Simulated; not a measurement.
# SiC (P6_3mc):Ni_Si, thermodynamic levels from a 108-atom cell

Aim: at which Fermi levels does Ni_Si in SiC (P6_3mc) change its charge? The model is a cell of 108 host atoms with 1 Si taken out and 1 Ni put in.

Main program and level: unnamed code; place-levels on r2SCAN runs: charge-transition levels and formation energies with image-charge correction and potential alignment at the atomic sites; PAW set soft_1.

**What experiment says.**

For SiC, 6H (bulk crystal, literature), “Charge spill-out and work function of few-layer graphene on SiC(0001)” (2018, arxiv:1806.04908) quotes earlier work: band gap (indirect gap, experimental literature value) 3.03 eV [Literature value cited in passing in the theory part; temperature and measurement method …].

## (1) The starting structure

The cell holds 108 atoms: 53 Si, 54 C and 1 Ni. Its edges and angles: a = 9.236 Å, b = 9.236 Å, c = 15.108 Å, α = 90.0°, β = 90.0°, γ = 120.0°. It derives from SiC (space group P6_3mc). Nearest the centre at fractional (0.667, 0.667, 0.500): Ni101 at 0.00 Å, C71 at 1.89 Å, C107 at 1.89 Å, C59 at 1.89 Å, C104 at 1.89 Å, Si77 at 3.08 Å, Si53 at 3.08 Å, Si5 at 3.08 Å.

Known beforehand: the electronic dielectric constant, (7.09, 7.09, 7.35), and the static one, (10.43, 10.43, 10.95), computed on the host (DFPT, PBEsol, on the r2SCAN cell), and a cell off the functional's own equilibrium shifts the ionic part.

The cell's shortest repeat is 9.2 Å.

## (2) What was run first

A transition level is the Fermi level at which two charge states cost the same, so each charge needs its own total energy, at its own relaxed structure.

Random displacements of about 0.05 Å break the site symmetry at the start, so that the relaxation can reach a distorted minimum if there is one. Forces are taken at one point at (¼, ¼, ¼). The cell holds 1 electron more than the neutral one, with a uniform background that keeps it neutral on the whole. The electron count is odd, so at least one spin is unpaired; this run locks the moment at 1 μB.

The sampling was tested on the host first: at the k-points planned (1x1x1 shifted 0.25 0.25 0.25) its energy lies -0.041 eV an atom from the dense-mesh value, a large miss, so this sampling is coarse for the host.

One state's input; the others differ in charge, spin, start and seed, and in occupations where the table says so.

qm1_M1.relax/input.yaml reads:

```yaml
crystal:
  lattice:
    - [9.23599493, 0.0, 0.0]
    - [-4.61799746, 7.99860624, 0.0]
    - [0.0, 0.0, 15.1078644]
  atoms:
    - { symbol: Si, position: [0.11111111, 0.22222222, 0.8329854] }
    - { symbol: Si, position: [0.22222222, 0.11111111, 0.3329854] }
[... 2 atom lines left out ...]
    - { symbol: Si, position: [0.0, 0.0, 0.49972248] }
[... 17 atom lines left out ...]
    - { symbol: C, position: [0.22222222, 0.44444444, 0.54152848] }
[... 5 atom lines left out ...]
    - { symbol: Si, position: [0.0, 0.66666667, 0.49972248] }
[... 20 atom lines left out ...]
    - { symbol: Si, position: [0.55555556, 0.44444444, 0.3329854] }
    - { symbol: Si, position: [0.55555556, 0.44444444, 0.66650102] }
[... 1 atom line left out ...]
    - { symbol: Si, position: [0.33333333, 0.33333333, 0.49972248] }
[... 5 atom lines left out ...]
    - { symbol: C, position: [0.55555556, 0.44444444, 0.54152848] }
[... 2 atom lines left out ...]
    - { symbol: Si, position: [0.55555556, 0.77777778, 0.3329854] }
    - { symbol: Si, position: [0.55555556, 0.77777778, 0.66650102] }
[... 1 atom line left out ...]
    - { symbol: Si, position: [0.33333333, 0.66666667, 0.49972248] }
[... 5 atom lines left out ...]
    - { symbol: C, position: [0.55555556, 0.77777778, 0.54152848] }
[... 5 atom lines left out ...]
    - { symbol: Si, position: [0.66666667, 0.0, 0.49972248] }
[... 5 atom lines left out ...]
    - { symbol: C, position: [0.88888889, 0.11111111, 0.54152848] }
[... 5 atom lines left out ...]
    - { symbol: Si, position: [0.66666667, 0.33333333, 0.49972248] }
[... 5 atom lines left out ...]
    - { symbol: C, position: [0.88888889, 0.44444444, 0.54152848] }
[... 2 atom lines left out ...]
    - { symbol: Si, position: [0.88888889, 0.77777778, 0.3329854] }
    - { symbol: Si, position: [0.88888889, 0.77777778, 0.66650102] }
[... 1 atom line left out ...]
    - { symbol: Ni, position: [0.66666667, 0.66666667, 0.49972248] }
[... 2 atom lines left out ...]
    - { symbol: C, position: [0.66666667, 0.66666667, 0.37436694] }
[... 2 atom lines left out ...]
    - { symbol: C, position: [0.88888889, 0.77777778, 0.54152848] }
    - { symbol: C, position: [0.77777778, 0.88888889, 0.04152848] }
  host:
    repeats: [3, 3, 1]
    atoms:
      - { symbol: Si, position: [0.33333333, 0.66666667, 0.8329854] }
      - { symbol: Si, position: [0.66666667, 0.33333333, 0.3329854] }
      # ... 10 more atoms of the perfect host
total_charge: -1
basis:
  ecutwfc: 500
  xc_grid: 2
hamiltonian:
  xc: r2scan
  pseudopotentials: { kind: paw, paw: { folder: soft_1 } }
kpoints:
  mp_grid: { grid: [1, 1, 1], shift: [0.25, 0.25, 0.25] }
magnetization:
  spin_polarized: true
  initial_magnetization: 1
  spin_locking: { lock_magnetization: hard }
scf:
  occupations: { method: fixed }
  max_iter: 100
output:
  forces: true
  charged_corrections:
    epsilon: [7.09, 7.09, 7.35]
    static_epsilon: [10.43, 10.43, 10.95]
    defect_position: [0.666667, 0.666667, 0.499722]
relax:
  f_tol: 0.02
  max_steps: 80
  random_displacement: { amplitude: 0.05, seed: 194 }
checkpoint:
  write: "../qm1_M1.relax.run"
  compress: false
  write_wavefunctions: true
  write_every: 100000
```

Command:

```
$ dft run input.yaml --threads 4 --pin off --max-ram 15073MiB --backend cpu --events-out ev --progress --plain --runs-dir out
```

Defect states can disperse in a cell of this size, so the energy is taken again at a 2×2×2 shifted mesh, on the relaxed structure.

The run of this state that the levels use, under r2SCAN:

qm1_M1.point/input.yaml reads:

```yaml
crystal:
  checkpoint: "../qm1_M1.relax.run"
  host: checkpoint
total_charge: -1
basis:
  ecutwfc: 500
  xc_grid: 2
hamiltonian:
  xc: r2scan
  pseudopotentials: { kind: paw, paw: { folder: soft_1 } }
kpoints:
  mp_grid: { grid: [2, 2, 2], shift: [0.5, 0.5, 0.5] }
magnetization:
  spin_polarized: true
  initial_magnetization: 1
  spin_locking: { lock_magnetization: hard }
scf:
  occupations: { method: fermi_dirac, width: 0.01 }
  max_iter: 100
output:
  forces: true
  eigenvalues: true
  charged_corrections:
    epsilon: [7.09, 7.09, 7.35]
    static_epsilon: [10.43, 10.43, 10.95]
    defect_position: [0.666667, 0.666667, 0.499722]
  eigenstates: { localisation: true }
  populations: true
  efg: {}
  band_densities: [{ bands: [v1, v1] }, { bands: [c1, c1] }]
  write_density: true
  write_potential: true
  volumetric_format: npy
checkpoint:
  read: "../qm1_M1.relax.run"
  write: "../qm1_M1.point.run"
  compress: false
  write_wavefunctions: false
  write_every: 100000
```

Relaxations under r2SCAN at one point at (¼, ¼, ¼); times on 4 threads of Intel Xeon 6975P-C (Granite Rapids), shared host:

```
charge  moment (μB)  occupations    outcome  steps  largest displacement against the far atoms (Å)     time
    −1            1        fixed  converged      7                                            0.09  7.7 min
     0            0        fixed  converged      7                                            0.12    3 min
     0            2        fixed  converged      7                                            0.08  5.9 min
    +1            1        fixed  converged      7                                            0.06  5.7 min
```

Single points under r2SCAN at a 2×2×2 shifted mesh; times on 4 threads of Intel Xeon 6975P-C (Granite Rapids), shared host:

```
charge  moment (μB)  occupations    outcome     time
    −1            1  fermi-dirac  converged  8.7 min
     0            0  fermi-dirac  converged  2.9 min
     0            2  fermi-dirac  converged  6.1 min
    +1            1  fermi-dirac  converged  7.6 min
```

Distances (Å) from Ni101 to the nearest atoms after relaxation with r2SCAN:

```
charge  moment (μB)      1.      2.      3.      4.       5.       6.
    −1            1  C 1.96  C 1.96  C 1.97  C 1.98  Si 3.05  Si 3.06
     0            0  C 1.91  C 1.91  C 1.97  C 1.97  Si 2.98  Si 2.98
     0            2  C 1.94  C 1.95  C 1.95  C 1.95  Si 3.06  Si 3.06
    +1            1  C 1.92  C 1.92  C 1.93  C 1.93  Si 3.06  Si 3.06
```

## (3) place-levels, r2SCAN

A charged cell interacts with its images and the background, and its potential has another zero than the host's. place-levels removes the first by a point-charge model, screened by the static dielectric constant since the ions have relaxed around the charge, and the second by comparing potentials at atoms far from the defect.

The host is a run of the defect-free crystal in the same cutoffs, grids and k-points, so that basis and sampling errors cancel in part in the differences. The host is run in a cell of 12 atoms on a matching mesh. Its band edges are searched through the zone by a band path, so the gap is smaller than, or equal to, that on the mesh. Chemical potentials are energies per atom of Si (diamond) and Ni (fcc), run with the same functional and cutoff.

levels.point.yaml reads:

```yaml
host:
  run: host.point.run
states: [qm1_M1.point.run, q0.point.run, q0_M2.point.run, qp1_M1.point.run]
geometry_from:
  qm1_M1.point.run: qm1_M1.relax.run
  q0.point.run: q0.relax.run
  q0_M2.point.run: q0_M2.relax.run
  qp1_M1.point.run: qp1_M1.relax.run
  host.point.run: host.relax.run
chemical_potentials:
  Si:
    energy: -639.06578
    dataset: <sha256 of the dataset>
  Ni:
    energy: -5845.291662
    dataset: "<sha256 of the dataset>"
epsilon: [7.09, 7.09, 7.35]
static_epsilon: [10.43, 10.43, 10.95]
vertical:
  - { from: qm1_M1.point.run, to: qm1_M1.point_neutral.run }
  - { from: qp1_M1.point.run, to: qp1_M1.point_neutral.run }
```

Command:

```
$ dft place-levels levels.point.yaml -- --threads 4 --pin off --max-ram 15073MiB
```

Numbers of over 12 decimals in the logs are rounded to 6 here.

The program printed:

```text
[... repeated set-up lines and file paths are left out, and long positions are rounded to six places ...]
(+1/0) 0.307 eV above the valence edge, 2.061 eV under the conduction edge
(0/-1) 1.145 eV above the valence edge, 1.223 eV under the conduction edge
formation energy of charge +1: +4.109 eV with the Fermi level at the valence edge
formation energy of charge 0: +4.416 eV with the Fermi level at the valence edge
formation energy of charge -1: +5.561 eV with the Fermi level at the valence edge
vertical -1 to 0: no energy, since no alignment is typed
  the change from vertical[0].from (qm1_M1.point.run) to vertical[0].to (qm1_M1.point_neutral.run): by its spins about the atoms it stands at 0.701 0.722 0.488, with an rms radius of about 2.1 Å (1.3 0.1 1.6 Å across the planes of the cell's vectors); [...]
vertical +1 to 0: no energy, since no alignment is typed
  the change from vertical[1].from (qp1_M1.point.run) to vertical[1].to (qp1_M1.point_neutral.run): by its spins about the atoms it stands at 0.660 0.677 0.510, with an rms radius of about 1.6 Å (1.1 1.1 0.7 Å across the planes of the cell's vectors); [...]
  edges by r2scan, gap 2.368 eV; the host is sampled to repeats of 18.47 Å
  the defect's cells are sampled to repeats of 18.47 Å, like sampling
  charge +1: -53343.4840 eV with its correction of +0.162 eV, at epsilon [10.43, 10.43, 10.95], aligned at sites: -0.0047 eV, mean over 73 atomic sites at or beyond 4.62 Å from the host's site at [0.6663, 0.6671, 0.4997] by the defect at [0.6667, 0.6667, [...]
  charge 0: +0.000 eV for its dipole among its images, +0.001 omitted
  states[2] (q0_M2.point.run): levels filled in part (TS 0.002 eV): its energy is of no whole electron's
  charge -1: -53323.1631 eV with its correction of +0.126 eV, at epsilon [10.43, 10.43, 10.95], aligned at sites: +0.0403 eV, mean over 73 atomic sites at or beyond 4.62 Å from the host's site at [0.6663, 0.6671, 0.4997] by the defect at [0.6667, 0.6667, [...]
  charge 0: states[1] (q0.point.run) stands 0.434 eV higher, with a moment of 0.00 μB against 2.00
  states[1] (q0.point.run): levels filled in part (TS 0.006 eV): its energy is of no whole electron's
  of states[3] (qp1_M1.point.run): the host's ions (past the first shell or, of a walk that freed a part, those that it held) aren't shown at rest: they stand up to 0.037 Å off their sites, 0.40 of a continuum's relaxation, the totals under the two constants [...]
  of states[2] (q0_M2.point.run): stability_check_not_made
  of states[0] (qm1_M1.point.run): the host's ions (past the first shell or, of a walk that freed a part, those that it held) aren't shown at rest: they stand up to 0.023 Å off their sites, 0.63 of a continuum's relaxation, the totals under the two constants [...]
  of vertical[0].from (qm1_M1.point.run): stability_check_not_made
  vertical[0].to (qm1_M1.point_neutral.run): levels filled in part (TS 0.005 eV): its energy is of no whole electron's
  of vertical[1].from (qp1_M1.point.run): stability_check_not_made
  vertical[1].to (qp1_M1.point_neutral.run): levels filled in part (TS 0.007 eV): its energy is of no whole electron's
```

Run time: 0.55 s. Hardware: 4 threads of Intel Xeon 6975P-C (Granite Rapids), shared host.

Levels between the charges placed, in eV above the valence top:

```
        gap (eV)  (+1/0)  (0/−1)
r2SCAN      2.37    0.31    1.15
```

Corrections by state:

```
charge  moment (μB)  image terms and alignment (eV)  band filling (eV)                                  ε used  over the lowest of its charge, as the program ranks them, band filling apart (eV)
    +1          1.0                           0.162                  -  principal values (10.43, 10.43, 10.95)                                                                              0.000
     0          2.0                           0.000                  -                                       -                                                                              0.000
    −1          1.0                           0.126                  -  principal values (10.43, 10.43, 10.95)                                                                              0.000
     0          0.0                           0.000                  -                                       -                                                                              0.434
```

The charged structures listed were also run neutral, and place-levels reads from each pair, by the potential or the spins, how wide the charge is by which they differ; that can be the carrier of either run.

```
charge  rms radius (Å)  spread where it is widest against the cell (Å)  wide from (Å)  reading
    +1             1.6                                            1.07           1.39   narrow
    −1             2.1                                            1.28           1.39   narrow
```

The neutral runs of these pairs need not share the spin of the lowest neutral state, and very wide values only mean spread over the cell.

From the program's caveats on the states, each cut to its opening words:

- charge +1 (1 μB): the host's ions (past the first shell or, of a walk that freed a part, those that it held) aren't shown at rest: they stand up to 0.037 Å off their sites, 0.40 [...]
- charge +1 (1 μB), 0 (2 μB), −1 (1 μB): flagged: stability check not made
- charge −1 (1 μB): the host's ions (past the first shell or, of a walk that freed a part, those that it held) aren't shown at rest: they stand up to 0.023 Å off their sites, 0.63 [...]

The host's formation energy from the elements is -0.356 eV per atom; it sets how far the chemical potentials can move.

Limit set by the element alone; other compounds of these elements are not counted. Chemical potentials from the elements' reference states: C 0.00 eV, Si -0.71 eV, Ni 0.00 eV. Formation energies (C-rich), with the Fermi level at the valence top and at the conduction bottom (gap 2.37 eV):

```
charge  at valence top (eV)  at conduction bottom (eV)  correction included (eV)
    +1                 3.40                       5.76                      0.16
     0                 3.70                       3.70                      0.00
    −1                 4.85                       2.48                      0.13
```

Fermi level (eV), lowest formation energy (eV) and a bar from the least value:
```
     0.00       3.40 ######################
     0.22       3.61 ############################
     0.43       3.70 ##############################
     0.65       3.70 ##############################
     0.86       3.70 ##############################
     1.08       3.70 ##############################
     1.29       3.56 ##########################
     1.51       3.34 #####################
     1.72       3.13 ################
     1.94       2.91 ###########
     2.15       2.70 #####
     2.37       2.48
```

Limit set by the element alone; other compounds of these elements are not counted. Chemical potentials from the elements' reference states: Si 0.00 eV, C -0.71 eV, Ni 0.00 eV. Formation energy by charge state (Si-rich; gap 2.37 eV):

```
charge  at valence top (eV)  at conduction bottom (eV)  correction included (eV)
    +1                 4.11                       6.48                      0.16
     0                 4.42                       4.42                      0.00
    −1                 5.56                       3.19                      0.13
```

(Fermi level (eV), lowest formation energy (eV)): (0.00, 4.11), (0.22, 4.32), (0.43, 4.42), (0.65, 4.42), (0.86, 4.42), (1.08, 4.42), (1.29, 4.27), (1.51, 4.05), (1.72, 3.84), (1.94, 3.62), (2.15, 3.41), (2.37, 3.19)

## (4) Effect of the sampling

The relaxations' own energies give the levels at their sampling, for comparison.

levels.relax_mesh.yaml reads:

```yaml
host:
  run: host.relax.run
states: [qm1_M1.relax.run, q0.relax.run, q0_M2.relax.run, qp1_M1.relax.run]
chemical_potentials:
  Si:
    energy: -639.06578
    dataset: <sha256 of the dataset>
  Ni:
    energy: -5845.291662
    dataset: "<sha256 of the dataset>"
```

Command:

```
$ dft place-levels levels.relax_mesh.yaml -- --threads 4 --pin off --max-ram 15073MiB
```

The program printed:

```text
(+1/0) 0.282 eV above the valence edge, 2.096 eV under the conduction edge
(0/-1) 1.145 eV above the valence edge, 1.234 eV under the conduction edge
formation energy of charge +1: +4.377 eV with the Fermi level at the valence edge
formation energy of charge 0: +4.659 eV with the Fermi level at the valence edge
formation energy of charge -1: +5.803 eV with the Fermi level at the valence edge
  edges by r2scan, gap 2.378 eV; the host is sampled to repeats of 16.00 Å
[... the lines on each state left out ...]
```

Run time: 0.26 s. Hardware: 4 threads.

Levels between neighbouring charges, in eV above the valence top:

```
                        gap (eV)  (+1/0)  (0/−1)
one point at (¼, ¼, ¼)      2.38    0.28    1.14
  a 2×2×2 shifted mesh      2.37    0.31    1.15
```

Going from one point at (¼, ¼, ¼) to a 2×2×2 shifted mesh moves the levels that carry no band-filling term by up to 0.03 eV and formation energies against the elements by up to 0.27 eV.

## (5) Outcome

| Property | Result |
| --- | --- |
| gap of the host | 2.37 eV (r2SCAN) |
| level (plus 1/0) | 0.31 eV above the valence top |
| level (0/minus 1) | 1.15 eV above the valence top |
| lowest of the charges placed, just above the valence top (0.02 eV) | +1 |
| lowest of the charges placed, just below the conduction bottom (0.02 eV) | −1 |
| lowest formation energy at mid-gap of the charges run, C-rich | 3.66 eV |
| lowest formation energy at mid-gap of the charges run, Si-rich | 4.38 eV |

What this shows: Of the charges placed (−1, 0 and +1), the lowest changes at 0.31 eV (+1/0) and 1.15 eV (0/−1) above the valence top, in a gap of 2.37 eV. Charges above +1 and below −1 were not placed, so these runs say nothing of levels that involve them. States placed: +1 at 1 μB; 0 at 2 μB and 0 μB; −1 at 1 μB. Other spin states or structures, where not listed, weren't placed. Ni is taken at its element; compounds, which aren't counted here, bound the chemical potentials and would shift these formation energies. Going from one point at (¼, ¼, ¼) to a 2×2×2 shifted mesh moves the levels that carry no band-filling term by up to 0.03 eV and formation energies against the elements by up to 0.27 eV. Keep in mind: r2SCAN makes the gap too small and tends to spread out bound carriers; force components of up to 0.80 eV/Å remain in a run at the final settings.

Computed beside measured:

| quantity | measured | r2SCAN |
| --- | --- | --- |
| band gap (least gap of the host) (eV) | 3.03 | 2.37 (-0.66 eV) |

Measured values from arxiv:1806.04908 (2018).

How well it matches: The band gap is off by -0.66 eV: a clear miss. Local and semilocal functionals usually give gaps below the measured ones. Zero-point and thermal motion shift the measured gap.

[Logs are printed without paths, hosts, clocks, repeated set-up lines and the standing remarks that a program may print on its own settings, such as how far it seeks lower states.]

[Hosts, paths, dates, database ids (printed as entryN), source tags and the programs' standing remarks are cut or masked in the printed files.]

[Where a table of states has a column of steps, it counts the stored structures, which are thinned; the runs took as many ionic steps or more.]

[A defect's name tells the site on which it was built; relaxed atoms can leave that site.]

[For some hosts the program warned that the k-mesh of the response run may be too coarse for force constants and the static dielectric constant; such warnings are not shown here.]
